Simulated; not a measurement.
# Collinear magnetic orders of YbBi2ClO4

Wanted: the moments of YbBi2ClO4 and the energy of each order that was tried.

Program: an electronic-structure code. Level of theory: PBEsol with U = 6 eV on Yb f; plane-wave spin-polarised DFT, collinear, default PAW files, self-consistent single point. Results are calculated unless marked as measured.

**1. Set-up**

It takes space group P4/mmm (No. 123, tetragonal). Conventional cell: a = 3.827 Å, b = 3.827 Å, c = 8.856 Å, α = 90.00°, β = 90.00°, γ = 90.00°. Nearest to Yb lie 8 O at 2.34 Å. Nearest to Bi lie 4 O at 2.22 Å. Nearest to Cl lie 8 Bi at 3.33 Å. Nearest to O lie 2 Bi at 2.22 Å and 2 Yb at 2.34 Å. Farther neighbours and most contacts between anions are not listed.

**2. Order 1, typed as ferro +**

A self-consistent run from these starting moments shows which magnetic state they lead to.

All moments start parallel, the simplest order.

Contents of input.yaml:

```yaml
crystal:
  lattice:
    - [3.8271, 0.0, 0.0]
    - [0.0, 3.8271, 0.0]
    - [0.0, 0.0, 8.856]
  atoms:
    - { symbol: Yb, position: [0.0, 0.0, 0.0], spin: 1.0 }
    - { symbol: Bi, position: [0.5, 0.5, 0.7194] }
    - { symbol: Bi, position: [0.5, 0.5, 0.2806] }
    - { symbol: Cl, position: [0.0, 0.0, 0.5] }
    - { symbol: O, position: [0.5, 0.0, 0.847] }
    - { symbol: O, position: [0.0, 0.5, 0.847] }
    - { symbol: O, position: [0.5, 0.0, 0.153] }
    - { symbol: O, position: [0.0, 0.5, 0.153] }
magnetization:
  spin_polarized: true
kpoints:
  mp_grid: { grid: [8, 8, 4] }
hamiltonian:
  xc: pbesol
  hubbard: { sites: [{ species: Yb, l: f, u_eff: 6.0 }] }
scf:
  occupations: { method: fermi_dirac, width: 0.1 }
checkpoint:
  write: ground.run
  compress: false
  write_wavefunctions: false
  write_every: 100000
```

On the command line:

```
> dft run input.yaml --threads 8 --pin off --max-ram 15360MiB --backend cpu --events-out ev --progress --plain --runs-dir out
```

Numbers of over 12 decimals in the logs are rounded to 6 here.

The log of the run:

```text
Yb: projections on atomic orbitals take those of the free atom [Kr 4d10] 4f14 5s2 5p6 5d0 6s2, of charge +0.00 (hamiltonian.pseudopotentials.projection_atoms); the dataset's partial waves leave at most 1.5e-4 of an orbital's norm unspanned inside its sphere
Bi: projections on atomic orbitals take those of the free atom [Xe 4f14] 5d10 6s2 6p3, of charge +0.00 (hamiltonian.pseudopotentials.projection_atoms); the dataset's partial waves leave at most 4.7e-5 of an orbital's norm unspanned inside its sphere
Cl: projections on atomic orbitals take those of the free atom [Ne] 3s2 3p5, of charge +0.00 (hamiltonian.pseudopotentials.projection_atoms); the dataset's partial waves leave at most 2.1e-7 of an orbital's norm unspanned inside its sphere
O: projections on atomic orbitals take those of the free atom [He] 2s2 2p4, of charge +0.00 (hamiltonian.pseudopotentials.projection_atoms); the dataset's partial waves leave at most 1.9e-8 of an orbital's norm unspanned inside its sphere
Engine: dft, aarch64-unknown-linux-gnu
Pseudopotentials: kind: paw
Pseudopotential: Yb, paw, valence charge 24, recommended cutoff 420 eV (normal), Yb.paw
Pseudopotential: Bi, paw, valence charge 15, recommended cutoff 420 eV (normal), Bi.paw
Pseudopotential: Cl, paw, valence charge 7, recommended cutoff 420 eV (normal), Cl.paw
Pseudopotential: O, paw, valence charge 6, recommended cutoff 420 eV (normal), O.paw
Functional definition: PBEsol
  exchange = pbesol_x
  correlation = pbesol_c
Crystal: 8 atoms, lattice volume = 129.711 Å³
Basis set: ecut = 420 eV, 2541 PW (Γ)
Bands: 55, of which v1, the nominal top of the filled ones, is band 43 counted from 1 (42 counted from 0)
Symmetry: 16 space group operations
Space group: P4/mmm (ITA 123), of the structure as read, at distance tolerance 5.1e-5 Å
Magnetic group: BNS 123.339 (UNI 999), of the structure as read, at distance tolerance 5.1e-5 Å
k-points: 45 of 256
Non-local potential: Yb, projectors of the file, l = 0: 3, l = 1: 2, l = 2: 2, l = 3: 3
Non-local potential: Bi, projectors of the file, l = 0: 2, l = 1: 2, l = 2: 2, l = 3: 2
Non-local potential: Cl, projectors of the file, l = 0: 2, l = 1: 2, l = 2: 2
Non-local potential: O, projectors of the file, l = 0: 2, l = 1: 2, l = 2: 1
PAW form: soft (Blöchl's): semilocal exchange-correlation on the pseudo side does not see the compensation charge
PAW frozen core: Yb, regenerated for the run's functional, and the local potential with it (the file was generated under x = pbe(κ = 0.804, μ = 0.219515), c = pbe(β = 0.066725))
PAW frozen core: Bi, regenerated for the run's functional, and the local potential with it (the file was generated under x = pbe(κ = 0.804, μ = 0.219515), c = pbe(β = 0.066725))
PAW frozen core: Cl, regenerated for the run's functional, and the local potential with it (the file was generated under x = pbe(κ = 0.804, μ = 0.219515), c = pbe(β = 0.066725))
PAW frozen core: O, regenerated for the run's functional, and the local potential with it (the file was generated under x = pbe(κ = 0.804, μ = 0.219515), c = pbe(β = 0.066725))
PAW one-centre angular grid: Yb, 590 points (default); XC on 64 Gauss nodes
PAW one-centre angular grid: Bi, 590 points (default); XC on 64 Gauss nodes
PAW one-centre angular grid: Cl, 110 points (default); XC on 64 Gauss nodes
PAW one-centre angular grid: O, 110 points (default); XC on 64 Gauss nodes
Initial density: superposition of atomic densities (chi_scale 0.1, normalization cell, long waves kept whole (reshape's long-wave potential 1.58 eV rms))
Initial wavefunctions: pseudopotential atomic-orbital guess
Functional: x = pbesol(κ = 0.804, μ = 0.123457), c = pbesol(β = 0.046)
SCF iter   1: F=—  HF=-41474.967612 eV  |F-HF|=—  |Δ(HF+E_count)|=         —  Δρ=5.30e-2 (↑5.17e-2 ↓5.30e-2)  dr2=2.55e1  dr2_m=8.87e-4  M=1.000 μB ∫|m|=1.004 μB  β_m=0.30  ethr=3.10e-3  ⟨swp⟩=10.7  Hψ=24179  notcnv=0  defer=10
preconditioner: auto → Resta (q_TF=auto, 2.543 Å⁻¹)  ε∞=3.6  [insulator: Δε(μ)=1.026 eV  Ē_g=18.529 eV  σ=0.100 eV  W_gap=0.93  n_scr=38 (ndim 8)  ℏωp=29.7 eV  f_vac=0.000  D(μ)=0.01/eV (n_scr^D=0)  ε∞_Penn≈3.6]
spin=Collinear: Resta preconditioning applied to the charge; magnetization (m = ρ↑ − ρ↓) channel mixes plain (no charge-response kernel on spin).
SCF iter   2: F=—  HF=-41471.021167 eV  |F-HF|=—  |Δ(HF+E_count)|=    3.95e0  Δρ=2.70e-2 (↑2.60e-2 ↓2.70e-2)  dr2=7.90e0  dr2_m=1.08e-3  M=1.000 μB ∫|m|=1.002 μB  β_m=0.40  ethr=3.10e-3  ⟨swp⟩=3.9  Hψ=11932  notcnv=0  defer=3
preconditioner: auto → Kerker (q_TF=auto, 2.543 Å⁻¹)  [metal: Δε(μ)=0.162 eV  Ē_g=17.205 eV  σ=0.100 eV  W_gap=0.38  n_scr=38 (ndim 8)  ℏωp=29.7 eV  f_vac=0.000  D(μ)=0.37/eV (n_scr^D=2)]
spin=Collinear: Kerker preconditioning applied to the charge; magnetization (m = ρ↑ − ρ↓) channel mixes plain (no charge-response kernel on spin).
SCF iter   3: F=—  HF=-41469.617977 eV  |F-HF|=—  |Δ(HF+E_count)|=    1.40e0  Δρ=1.52e-2 (↑1.46e-2 ↓1.52e-2)  dr2=2.43e0  dr2_m=2.35e-4  M=1.000 μB ∫|m|=1.009 μB  β_m=0.42  ethr=3.10e-3  ⟨swp⟩=5.2  Hψ=11699  notcnv=0  defer=1
SCF iter   4: F=—  HF=-41469.027164 eV  |F-HF|=—  |Δ(HF+E_count)|=   5.91e-1  Δρ=6.28e-3 (↑6.28e-3 ↓6.26e-3)  dr2=1.47e-1  dr2_m=1.25e-5  M=1.000 μB ∫|m|=1.010 μB  β_m=0.71  ethr=2.86e-3  ⟨swp⟩=6.3  Hψ=13474  notcnv=0  defer=9
SCF iter   5: F=—  HF=-41469.035614 eV  |F-HF|=—  |Δ(HF+E_count)|=   8.45e-3  Δρ=2.59e-3 (↑2.42e-3 ↓2.59e-3)  dr2=2.95e-2  dr2_m=4.01e-5  M=1.000 μB ∫|m|=1.001 μB  β_m=0.79  ethr=1.73e-4  ⟨swp⟩=4.0  Hψ=13098  notcnv=0  defer=7
SCF iter   6: F=—  HF=-41469.027036 eV  |F-HF|=—  |Δ(HF+E_count)|=   8.58e-3  Δρ=8.81e-4 (↑6.30e-4 ↓8.81e-4)  dr2=3.45e-3  dr2_m=3.45e-5  M=1.000 μB ∫|m|=1.000 μB  β_m=0.89  ethr=3.47e-5  ⟨swp⟩=2.0  Hψ=8877  notcnv=0
SCF iter   7: F=—  HF=-41469.029571 eV  |F-HF|=—  |Δ(HF+E_count)|=   2.53e-3  Δρ=3.67e-4 (↑3.52e-4 ↓3.67e-4)  dr2=9.39e-4  dr2_m=3.24e-5  M=1.000 μB ∫|m|=1.000 μB  β_m=0.95  ethr=4.06e-6  ⟨swp⟩=2.1  Hψ=8716  notcnv=0
SCF iter   8: F=—  HF=-41469.029740 eV  |F-HF|=—  |Δ(HF+E_count)|=   1.69e-4  Δρ=2.31e-4 (↑1.90e-4 ↓2.31e-4)  dr2=1.97e-4  dr2_m=6.66e-6  M=1.000 μB ∫|m|=1.000 μB  β_m=0.89  ethr=1.11e-6  ⟨swp⟩=2.1  Hψ=8836  notcnv=0
Initial density: handed on by an earlier stage of this run
SCF iter   1: F=—  HF=-41469.177181 eV  |F-HF|=—  |Δ(HF+E_count)|=         —  Δρ=9.97e-3 (↑2.25e-4 ↓9.97e-3)  dr2=3.13e-2  dr2_m=2.96e-2  M=1.000 μB ∫|m|=1.018 μB  ethr=1.18e-6  ⟨swp⟩=10.3  Hψ=33732  notcnv=0  defer=69
iteration 1: the SCF starts in the orbital order of the open f shells that the search before it chose, by its bands or by converging an SCF in each of two, with that order's moments; no other order was found more than 0.2 meV higher (one found slightly lower counts as degenerate)
preconditioner: auto → Resta (q_TF=auto, 2.543 Å⁻¹)  ε∞=3.9  [insulator: Δε(μ)=1.237 eV  Ē_g=17.463 eV  σ=0.100 eV  W_gap=1.00  n_scr=38 (ndim 8)  ℏωp=29.7 eV  f_vac=0.017  D(μ)=0.00/eV (n_scr^D=0)  ε∞_Penn≈3.9]
spin=Collinear: Resta preconditioning applied to the charge; magnetization (m = ρ↑ − ρ↓) channel mixes plain (no charge-response kernel on spin).
SCF iter   2: F=—  HF=-41469.210390 eV  |F-HF|=—  |Δ(HF+E_count)|=   3.32e-2  Δρ=4.34e-3 (↑3.08e-3 ↓4.34e-3)  dr2=7.78e-2  dr2_m=7.37e-4  M=1.000 μB ∫|m|=1.024 μB  β_m=0.30  ethr=1.18e-6  ⟨swp⟩=5.1  Hψ=17144  notcnv=0
SCF iter   3: F=—  HF=-41469.183935 eV  |F-HF|=—  |Δ(HF+E_count)|=   2.65e-2  Δρ=7.22e-4 (↑7.22e-4 ↓6.73e-4)  dr2=7.80e-3  dr2_m=1.17e-5  M=1.000 μB ∫|m|=1.023 μB  β_m=0.31  ethr=1.18e-6  ⟨swp⟩=3.3  Hψ=12555  notcnv=0  defer=117
SCF iter   4: F=—  HF=-41469.182171 eV  |F-HF|=—  |Δ(HF+E_count)|=   1.76e-3  Δρ=4.28e-4 (↑4.28e-4 ↓3.48e-4)  dr2=2.93e-3  dr2_m=7.46e-6  M=1.000 μB ∫|m|=1.023 μB  β_m=0.46  ethr=1.18e-6  ⟨swp⟩=2.0  Hψ=7202  notcnv=0  defer=118
SCF iter   5: F=—  HF=-41469.181231 eV  |F-HF|=—  |Δ(HF+E_count)|=   9.40e-4  Δρ=2.13e-4 (↑1.25e-4 ↓2.13e-4)  dr2=6.56e-5  dr2_m=1.44e-5  M=1.000 μB ∫|m|=1.023 μB  β_m=0.55  ethr=1.18e-6  ⟨swp⟩=2.0  Hψ=8420  notcnv=0  defer=118
SCF iter   6: F=—  HF=-41469.181263 eV  |F-HF|=—  |Δ(HF+E_count)|=   3.21e-5  Δρ=1.44e-4 (↑5.41e-5 ↓1.44e-4)  dr2=1.95e-5  dr2_m=5.95e-6  M=1.000 μB ∫|m|=1.024 μB  β_m=0.77  ethr=7.72e-8  ⟨swp⟩=2.0  Hψ=8157  notcnv=0  defer=124
SCF iter   7: F=—  HF=-41469.181287 eV  |F-HF|=—  |Δ(HF+E_count)|=   2.38e-5  Δρ=2.65e-5 (↑1.70e-5 ↓2.65e-5)  dr2=2.35e-6  dr2_m=1.96e-7  M=1.000 μB ∫|m|=1.024 μB  β_m=0.79  ethr=2.30e-8  ⟨swp⟩=2.0  Hψ=8380  notcnv=0  defer=124
SCF iter   8: F=—  HF=-41469.181286 eV  |F-HF|=—  |Δ(HF+E_count)|=   4.25e-7  Δρ=5.12e-6 (↑5.12e-6 ↓4.34e-6)  dr2=7.80e-8  dr2_m=9.46e-9  M=1.000 μB ∫|m|=1.024 μB  β_m=0.88  ethr=1.18e-10  ⟨swp⟩=9.0  Hψ=27057  notcnv=0
SCF iter   9: F=-41469.181287 eV  HF=-41469.181287 eV  |F-HF|=2.69e-9  |Δ(HF+E_count)|=   1.04e-7  Δρ=1.86e-6 (↑1.86e-6 ↓1.52e-6)  dr2=1.07e-8  dr2_m=1.61e-9  M=1.000 μB ∫|m|=1.024 μB  ethr=9.17e-11  ⟨swp⟩=3.0  Hψ=12535  notcnv=0
SCF 1 converged in 9 iterations: F = -41469.181287 eV  dr2 = 1.07e-8
  greatest PAW one-centre occupation: 0.998 electrons in one spin orbital (limit 2), on the Yb atom at site 0 (counted from 0), in its partial waves of l = 0
SCF converged after 17 iterations (8 of them in the search for the orbital order of the open f shells)
Magnetization: 0.9999 μB (42.9999 up, 42.0001 down)
Absolute magnetization: 1.0226 μB (∫|ρ↑−ρ↓|, with the PAW one-centre terms)
Spin contamination: 0.0004 ħ² per cell (⟨S²⟩ above its minimum at these occupations)
Per-site moments (μB) at R_I (Å): [(0.949605, 0.967188), (8.305558311913587e-5, 0.916700), (8.305558311897858e-5, 0.916700), (0.00124869, 1.374227), (0.011338, 0.916700), (0.011338, 0.916700), (0.011338, 0.916700), (0.011338, 0.916700)]
Free energy (F): -41469.181287 eV
Harris-Foulkes:  -41469.181287 eV  (|F-HF|=2.69e-9)
Internal energy: -41469.181027 eV  (E = F + TS)
E sigma→0 (E₀):  -41469.181157 eV
Entropy (-TS):   -0.000259 eV (-0.032 meV/atom)
Fermi energy:    10.425602 eV
--- Per-component energies (eV) ---
  E_band       = -183.513841
  E_kinetic    = 1836.838664
  E_local      = -12880.117648  (includes V_loc(G=0)·N_el)
  E_nonlocal   = 1859.076794
  E_hartree    = 5298.519528
  E_xc         = -870.742175
  E_vxc        = -1000.357148  (∫ρ·V_xc dr)
  E_hubbard    = 0.267593  (on-site DFT+U / exact-exchange correction)
  E_vhub       = -38.587522  (the Hubbard potential's part of the band-sum identity)
  E_paw        = -29479.906553  (= ΣΔE_a)
  E_vpaw       = -557.412557  (= ΣTr[D̂ρ^β])
  E_aug_tail   = 0.008931  (compensation charges beyond the density's cutoff)
  E_ewald      = -7234.654444
  E_core_change = 1.528282  (= ΣΔE_core)
  E_smearing   = -0.000259  (= −TS)
  E_closure    = -0.000000  (closes the sum)
  Σ components = -41469.181287   (vs F -41469.181287, Δ=0.00e0)
--- Band table (eV; the first three rows and the last of 90) ---
  k-point 0 ↑: bands = [... 39 lower, 8.9460, 9.0536, 9.0536, 9.5127, 11.0706, 13.8022, 15.2998, 15.2998, ... 8 higher]
  k-point 1 ↑: bands = [... 39 lower, 8.9420, 9.0539, 9.0539, 9.3056, 11.3249, 13.5141, 15.3303, 15.3303, ... 8 higher]
  k-point 2 ↑: bands = [... 39 lower, 8.9374, 9.0542, 9.0542, 9.1027, 11.6018, 13.1967, 15.3634, 15.3634, ... 8 higher]
  k-point 44 ↓: bands = [... 39 lower, 8.9530, 9.0974, 9.3262, 11.5299, 13.4484, 13.4484, 14.9287, 14.9287, ... 8 higher]
Occupation matrices written to <dir>
```

Elapsed: 22 s, on 8 threads of Arm Neoverse V2, shared host; peak memory 0.96 GiB; 2.6 min of CPU time.

The column dr2 measures how far the density is from self-consistency, as an energy; F and HF (Harris–Foulkes) agree once it is small.

Site moment by atom:

```csv
atom,site moment (μB)
Yb1,0.950
Bi2,0.000
Bi3,0.000
Cl4,0.001
O5,0.011
O6,0.011
O7,0.011
O8,0.011
```

The run ends ferromagnetic, with moments up to 0.950 μB.

**3. Order 2, typed as antiferro q=(0,1/2,0) +−**

Wavevectors q are in fractions of the reciprocal vectors of the first cell as typed.

Opposed moments come next; the k mesh has the same density, so that energies compare.

To compare like with like, the orbital state of the lowest run so far is carried over.

The cell is doubled to 16 atoms to hold this order.

Contents of input.yaml:

```yaml
crystal:
  lattice:
    - [3.8271, 0.0, 0.0]
    - [0.0, 7.6542, 0.0]
    - [0.0, 0.0, 8.856]
  atoms:
    - { symbol: Yb, position: [0.0, 0.0, 0.0], spin: 1.0 }
    - { symbol: Yb, position: [0.0, 0.5, 0.0], spin: -1.0 }
    - { symbol: Bi, position: [0.5, 0.25, 0.7194] }
    - { symbol: Bi, position: [0.5, 0.75, 0.7194] }
    - { symbol: Bi, position: [0.5, 0.25, 0.2806] }
    - { symbol: Bi, position: [0.5, 0.75, 0.2806] }
    - { symbol: Cl, position: [0.0, 0.0, 0.5] }
    - { symbol: Cl, position: [0.0, 0.5, 0.5] }
    - { symbol: O, position: [0.5, 0.0, 0.847] }
    - { symbol: O, position: [0.5, 0.5, 0.847] }
    - { symbol: O, position: [0.0, 0.25, 0.847] }
    - { symbol: O, position: [0.0, 0.75, 0.847] }
    - { symbol: O, position: [0.5, 0.0, 0.153] }
    - { symbol: O, position: [0.5, 0.5, 0.153] }
    - { symbol: O, position: [0.0, 0.25, 0.153] }
    - { symbol: O, position: [0.0, 0.75, 0.153] }
magnetization:
  spin_polarized: true
kpoints:
  mp_grid: { grid: [8, 4, 4] }
hamiltonian:
  xc: pbesol
  hubbard:
    occupation_matrices:
      a0_more:
        matrix:
          - [0.9979, 0.0, 0.0, 0.0, 0.0, 0.0, 0.0]
          - [0.0, 0.9978, 0.0, 0.0, 0.0, 0.0, 0.0]
          - [0.0, 0.0, 0.9978, 0.0, 0.0, 0.0, 0.0]
          - [0.0, 0.0, 0.0, 0.9968, 0.0, 0.0, 0.0]
          - [0.0, 0.0, 0.0, 0.0, 0.9979, 0.0, 0.0]
          - [0.0, 0.0, 0.0, 0.0, 0.0, 0.9979, 0.0]
          - [0.0, 0.0, 0.0, 0.0, 0.0, 0.0, 0.9979]
      a0_less:
        matrix:
          - [0.998, 0.0, 0.0, 0.0, 0.0, 0.0, 0.0]
          - [0.0, 0.998, 0.0, 0.0, 0.0, 0.0, 0.0]
          - [0.0, 0.0, 0.998, 0.0, 0.0, 0.0, 0.0]
          - [0.0, 0.0, 0.0, 0.0673, 0.0, 0.0, 0.0]
          - [0.0, 0.0, 0.0, 0.0, 0.998, 0.0, 0.0]
          - [0.0, 0.0, 0.0, 0.0, 0.0, 0.998, 0.0]
          - [0.0, 0.0, 0.0, 0.0, 0.0, 0.0, 0.998]
    sites:
      - { site: 0, l: f, u_eff: 6.0, starting_ns: [{ spin: up, occupation_matrix: a0_more }, { spin: down, occupation_matrix: a0_less }] }
      - { site: 1, l: f, u_eff: 6.0, starting_ns: [{ spin: up, occupation_matrix: a0_less }, { spin: down, occupation_matrix: a0_more }] }
scf:
  occupations: { method: fermi_dirac, width: 0.1 }
  lower_state_search: "off"
checkpoint:
  write: ground.run
  compress: false
  write_wavefunctions: false
  write_every: 100000
```

The log of the run:

```text
[...]
Crystal: 16 atoms, lattice volume = 259.422 Å³
Basis set: ecut = 420 eV, 5085 PW (Γ)
Bands: 104, of which v1, the nominal top of the filled ones, is band 85 counted from 1 (84 counted from 0)
Symmetry: 8 space group operations
[...]
k-points: 45 of 128
[...]
Starting moments: Σ|m| = 2 μB on 2 of 16 sites
Starting magnetic order: antiferromagnet; a translation exchanges its spin sublattices: spin-degenerate at every k-point
[...]
SCF iter   1: F=—  HF=-82999.646411 eV  |F-HF|=—  |Δ(HF+E_count)|=         —  Δρ=5.06e-1 (↑5.06e-1 ↓5.06e-1)  dr2=3.70e3  dr2_m=8.86e0  M=0.000 μB ∫|m|=4.417 μB  β_m=1.00  ethr=3.10e-3  ⟨swp⟩=12.3  Hψ=24577  notcnv=0  defer=2
[...]
SCF iter  14: F=—  HF=-82935.535847 eV  |F-HF|=—  |Δ(HF+E_count)|=    1.40e0  Δρ=6.24e-2 (↑6.24e-2 ↓6.24e-2)  dr2=9.05e-1  dr2_m=8.92e0  M=0.000 μB ∫|m|=2.137 μB  β_m=0.30  ethr=1.55e-3  ⟨swp⟩=4.3  Hψ=8991  notcnv=0  defer=359
[...]
spin-set hold released at iteration 14 (site moments contracting): the magnetisation degrees of freedom join the quasi-Newton model from the next iteration; the mixer history was flushed
SCF iter  15: F=—  HF=-82936.982112 eV  |F-HF|=—  |Δ(HF+E_count)|=    1.45e0  Δρ=4.51e-2 (↑4.51e-2 ↓4.51e-2)  dr2=3.20e-1  dr2_m=4.72e0  M=0.000 μB ∫|m|=2.072 μB  β_m=0.65  ethr=5.32e-4  ⟨swp⟩=3.2  Hψ=10651  notcnv=0  defer=440
[...]
SCF iter  26: F=-82938.365022 eV  HF=-82938.365022 eV  |F-HF|=1.07e-8  |Δ(HF+E_count)|=   9.01e-8  Δρ=1.48e-6 (↑1.48e-6 ↓1.48e-6)  dr2=2.33e-8  dr2_m=6.31e-10  M=0.000 μB ∫|m|=2.000 μB  ethr=5.88e-11  ⟨swp⟩=16.8  Hψ=31828  notcnv=0
SCF 1 converged in 26 iterations: F = -82938.365022 eV  dr2 = 2.33e-8
[...]
SCF converged after 26 iterations
Magnetization: 0.0000 μB (85.0000 up, 85.0000 down)
Absolute magnetization: 1.9983 μB (∫|ρ↑−ρ↓|, with the PAW one-centre terms)
[...]
Per-site moments (μB) at R_I (Å): [(0.947668, 0.967188), (-0.947668, 0.967188), (-1.4299462497229638e-16, 0.916700), (1.3027801166628383e-16, 0.916700), (-1.1868878693599814e-16, 0.916700), (9.637787169009994e-17, 0.916700), (6.009532941951634e-5, 1.374227), (-6.009532941951832e-5, 1.374227), (0.00797627, 0.916700), (-0.00797627, 0.916700), (5.714407019332989e-17, 0.916700), (-8.803451787289052e-17, 0.916700), (0.00797627, 0.916700), (-0.00797627, 0.916700), (5.830569369202376e-17, 0.916700), (-9.489330813587396e-17, 0.916700)]
Free energy (F): -82938.365022 eV
[...]
Internal energy: -82938.364553 eV  (E = F + TS)
E sigma→0 (E₀):  -82938.364788 eV
Entropy (-TS):   -0.000469 eV (-0.029 meV/atom)
Fermi energy:    10.422502 eV
[...]
--- Specified on-site occupations, and those of the state reported ---
  electrons in the specified blocks: 26.0786 specified, 26.0853 found
  site 0 (l=f) ↓: largest change of an orbital's occupation 0.0018; electrons 6.0553 specified, 6.0586 found; spectral distance 0.0019
  site 1 (l=f) ↑: largest change of an orbital's occupation 0.0018; electrons 6.0553 specified, 6.0586 found; spectral distance 0.0019
[...]
Occupation matrices written to <dir>
```

Elapsed: 39 s, on 8 threads; peak memory 2.8 GiB.

Site moment by atom:

```csv
atom,site moment (μB)
Yb1,0.948
Yb2,-0.948
Bi3,0.000
Bi4,0.000
Bi5,0.000
Bi6,0.000
Cl7,0.000
Cl8,0.000
O9,0.008
O10,-0.008
O11,0.000
O12,0.000
O13,0.008
O14,-0.008
O15,0.000
O16,0.000
```

The run ends antiferromagnetic, with moments up to 0.948 μB, 0.153 meV an atom below the first run in free energy.

(Continued in part 2 of 2.)

[Logs and program files are shortened in this print: banners, set-up blocks, solver, clock and traceback lines can be left out without a mark of their own.]

[Logs are printed without paths, hosts, clocks, repeated set-up lines and the standing remarks that a program may print on its own settings, such as how far it seeks lower states.]

[Hosts, paths, dates, database ids (printed as entryN), source tags and the programs' standing remarks are cut or masked in the printed files.]

[Where a cell is said to come from a database of computed structures, the database is the Materials Project.]
